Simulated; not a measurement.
# V_Cs in CsH (Fm-3m): charge-transition levels and formation energies, part 2 of 2

Wanted: the transition levels of a vacancy in CsH (Fm-3m), from a cell of 54 host atoms with 1 Cs taken out.

Place-levels on HSE06 runs: charge-transition levels and formation energies with image-charge correction and potential alignment at the atomic sites.

So far. Step 6 (Levels against the band edges, PBEsol, a 2×2×2 shifted …): Under PBEsol the gap is 2.06 eV, (0/−1) 0.06 eV; the stage before (PBEsol, at other k-points) gave a gap of 2.07 eV and levels within 0.04 eV of these. Step 8 (Placing the levels, PBEsol, a 2×2×2 Γ-centred mesh): Under PBEsol the gap is 2.06 eV, (0/−1) 0.06 eV.

In doubt: the hybrid run may have settled on a false gap or state (in some of the runs), so the values of those runs are not to be relied on; a hybrid run on one k-point (in some of the runs), which bears on gaps, levels and energies.

## (9) place-levels, HSE06

A charged cell interacts with its images and the background, and its potential has another zero than the host's. place-levels removes the first by a point-charge model, screened by the static dielectric constant since the ions have relaxed around the charge, and the second by comparing potentials at atoms far from the defect.

The host is a run of the defect-free crystal in the same cutoffs, grids and k-points, so that basis and sampling errors cancel in part in the differences. The host is run in a cell of 2 atoms on a matching mesh. Its band edges are searched through the zone by a band path, so the gap is smaller than, or equal to, that on the mesh. Chemical potentials are energies per atom of Cs (bcc), run with the same functional and cutoff.

levels.hyb.yaml

```yaml
host:
  run: host.hyb.run
states: [qm1.hyb.run, q0_M1.hyb.run]
geometry_from:
  qm1.hyb.run: qm1.relax.run
  q0_M1.hyb.run: q0_M1.relax.run
chemical_potentials:
  Cs:
    energy: -5675.705905
    dataset: <sha256 of the dataset>
```

Command:

```bash
$ dft place-levels levels.hyb.yaml -- --threads 4 --pin off --max-ram 9420MiB
```

Numbers of over 12 decimals in the logs are rounded to 6 here.

Output:

```text
[...]
formation energy of charge 0: +3.237 eV with the Fermi level at the valence edge
formation energy of charge -1: +3.237 eV with the Fermi level at the valence edge
  edges by hse06, gap 3.196 eV; the host is sampled to repeats of 13.26 Å
  the defect's cells are sampled to repeats of 13.26 Å, like sampling
  charge 0: +0.000 eV for its dipole among its images, +0.000 omitted
  charge -1: -148001.0887 eV with its correction of +0.462 eV, at epsilon 9.67, aligned at sites: -0.2794 eV, mean over 21 atomic sites at or beyond 6.63 Å from the defect at [0.6667, 0.6667, 0.3333], with +0.000000 for the charge's moments and without [...]
  of the host: a hybrid's levels can ripple along a path where its exchange mesh is coarse, and an extremum then takes the crest, of which none of its warnings tells: converge the edges in the exchange mesh (kpoints.mp_grid)
  of states[1] (q0_M1.hyb.run): its only k-point is the zone centre, where a defect's energies can be off by tenths of an eV or more: see "From the zone centre to a mesh" in the quickstart; [...]
  of states[0] (qm1.hyb.run): how wide its charge is, is not read beside other atoms or cores, and a band state would take no correction. [...]
```

It took 0.16 s on 4 threads of Arm Neoverse V1, shared host.

Under HSE06 the gap is 3.20 eV, (0/−1) 0.00 (with band filling) eV; the stage before (PBEsol, at other k-points) gave a gap of 2.06 eV and levels within 0.06 eV of these.

Levels between the charges placed, in eV above the valence top:

```
       gap (eV)  (0/−1)
HSE06      3.20    0.00
```

Corrections by state:

```
charge  moment (μB)  image terms and alignment (eV)  band filling (eV)  ε used  over the lowest of its charge, as the program ranks them, band filling apart (eV)
     0          1.0                           0.000             -0.057       -                                                                              0.000
    −1          0.0                           0.462                  -    9.67                                                                              0.000
```

From the program's caveats on the states, each cut to its opening words:

- charge 0 (1 μB), −1: its only k-point is the zone centre, where a defect's energies can be off by tenths of an eV or more
- charge 0 (1 μB): a band-filling correction moves a carrier to the host's band edge, which changes its energy by -0.057 eV
- charge 0 (1 μB), −1: its alignment with the host at atomic sites is doubtful: the cell is too small to show whether the defect's potential has decayed: take a larger one
- charge 0 (1 μB): flagged: gap may close across zone
- charge 0 (1 μB): flagged: stability check not made
- charge −1: how wide its charge is, is not read beside other atoms or cores, and a band state would take no correction

The host's formation energy from the elements is -0.182 eV per atom; it sets how far the chemical potentials can move.

Limit set by the element alone; other compounds of these elements are not counted. Chemical potentials from the elements' reference states: Cs 0.00 eV, H -0.36 eV. Formation energy by charge state (Cs-rich; gap 3.20 eV):

```
charge  at valence top (eV)  at conduction bottom (eV)  correction included (eV)
     0                 3.24                       3.24                     -0.06
    −1                 3.24                       0.04                      0.46
```

(Fermi level (eV), lowest formation energy (eV)): (0.00, 3.24), (0.29, 2.95), (0.58, 2.66), (0.87, 2.37), (1.16, 2.08), (1.45, 1.79), (1.74, 1.49), (2.03, 1.20), (2.32, 0.91), (2.62, 0.62), (2.91, 0.33), (3.20, 0.04)

Limit set by the element alone; other compounds of these elements are not counted. Chemical potentials from the elements' reference states: H 0.00 eV, Cs -0.36 eV. Formation energies (H-rich), with the Fermi level at the valence top and at the conduction bottom (gap 3.20 eV):

```
charge  at valence top (eV)  at conduction bottom (eV)  correction included (eV)
     0                 2.87                       2.87                     -0.06
    −1                 2.87                      -0.32                      0.46
```

(Fermi level (eV), lowest formation energy (eV)): (0.00, 2.87), (0.29, 2.58), (0.58, 2.29), (0.87, 2.00), (1.16, 1.71), (1.45, 1.42), (1.74, 1.13), (2.03, 0.84), (2.32, 0.55), (2.62, 0.26), (2.91, -0.03), (3.20, -0.32)

## (10) Another choice

The levels are placed again with one choice changed, to see how much they rest on it.

levels.hyb.try.yaml is levels.hyb.yaml with these lines changed:

```diff
+epsilon: 3.3
+static_epsilon: 3.3
```

Command:

```bash
$ dft place-levels levels.hyb.try.yaml -- --threads 4 --pin off --max-ram 9420MiB
```

Output:

```text
(0/-1) 0.178 eV above the valence edge, 3.017 eV under the conduction edge
formation energy of charge 0: +3.294 eV with the Fermi level at the valence edge
formation energy of charge -1: +3.472 eV with the Fermi level at the valence edge
  edges by hse06, gap 3.196 eV; the host is sampled to repeats of 13.26 Å
[... the lines on each state left out ...]
```

Wall time 0.16 s (4 threads of Arm Neoverse V1, shared host).

The change: the electronic dielectric constant for relaxed ions.

Levels in eV above the valence top; the changed ones are not the defect's:

```
           gap (eV)  (0/−1)
  changed      3.20    0.18
as set up      3.20    0.00
```

The largest shift is 0.18 eV, band-filling terms included.

## (11) The ladder

Levels between neighbouring charges, in eV above each run's own valence top:

```
                                               gap (eV)  (0/−1)  CPU time a state at this stage (restarts are quicker than cold starts)
     PBEsol on ideal sites, zone centre alone      2.08    0.22                                                                    61 s
      PBEsol, zone centre alone (relaxations)      2.08    0.00                                                                 5.4 min
                            PBEsol, (¼, ¼, ¼)      2.07    0.02                                                                 3.2 min
                   PBEsol, 2×2×2 shifted mesh      2.06    0.06                                                                 9.7 min
                 PBEsol, 2×2×2 Γ-centred mesh      2.06    0.06                                                                  10 min
HSE06 on PBEsol structures, zone centre alone      3.20    0.00                                                                  16 min
```

## (12) Outcome

```
gap of the host                                                          : 3.20 eV (HSE06)
level (0/minus 1)                                                        : 0.00 eV above the valence top (-0.06 eV above the valence top without the band-filling term)
lowest of the charges placed, just above the valence top (0.02 eV)       : −1
lowest of the charges placed, just below the conduction bottom (0.02 eV) : −1
lowest formation energy at mid-gap of the charges run, Cs-rich           : 1.64 eV
lowest formation energy at mid-gap of the charges run, H-rich            : 1.28 eV
```

**Reading.** Of the charges placed (−1 and 0), −1 is the lowest from 0.02 eV above the valence top to 0.02 eV below the conduction bottom, a gap of 3.20 eV. Charges above 0 and below −1 were not placed, so these runs say nothing of levels that involve them. States placed: 0 at 1 μB; −1 at 0 μB. Other spin states or structures, where not listed, weren't placed. The program finds carriers beyond a band edge of the host and adds a band-filling term at charge 0 (-0.06 eV); steps to such a charge show no bound level, and a defect level inside a band would be read the same way. The program doubts the alignment of potentials for at least one state, a sign that the cell is small. What this leaves open: sampling at the zone centre alone can move energies of charged and open-shell states by tenths of an eV or more in cells of this size; spin–orbit coupling, which can matter with heavy atoms, is left out; the structures are those of PBEsol.

[Logs are printed without paths, hosts, clocks, repeated set-up lines and the standing remarks that a program may print on its own settings, such as how far it seeks lower states.]

[Hosts, paths, dates, database ids (printed as entryN), source tags and the programs' standing remarks are cut or masked in the printed files.]

[Where a table of states has a column of steps, it counts the stored structures, which are thinned; the runs took as many ionic steps or more.]

[A defect's name tells the site on which it was built; relaxed atoms can leave that site.]

[For some hosts the program warned that the k-mesh of the response run may be too coarse for force constants and the static dielectric constant; such warnings are not shown here.]
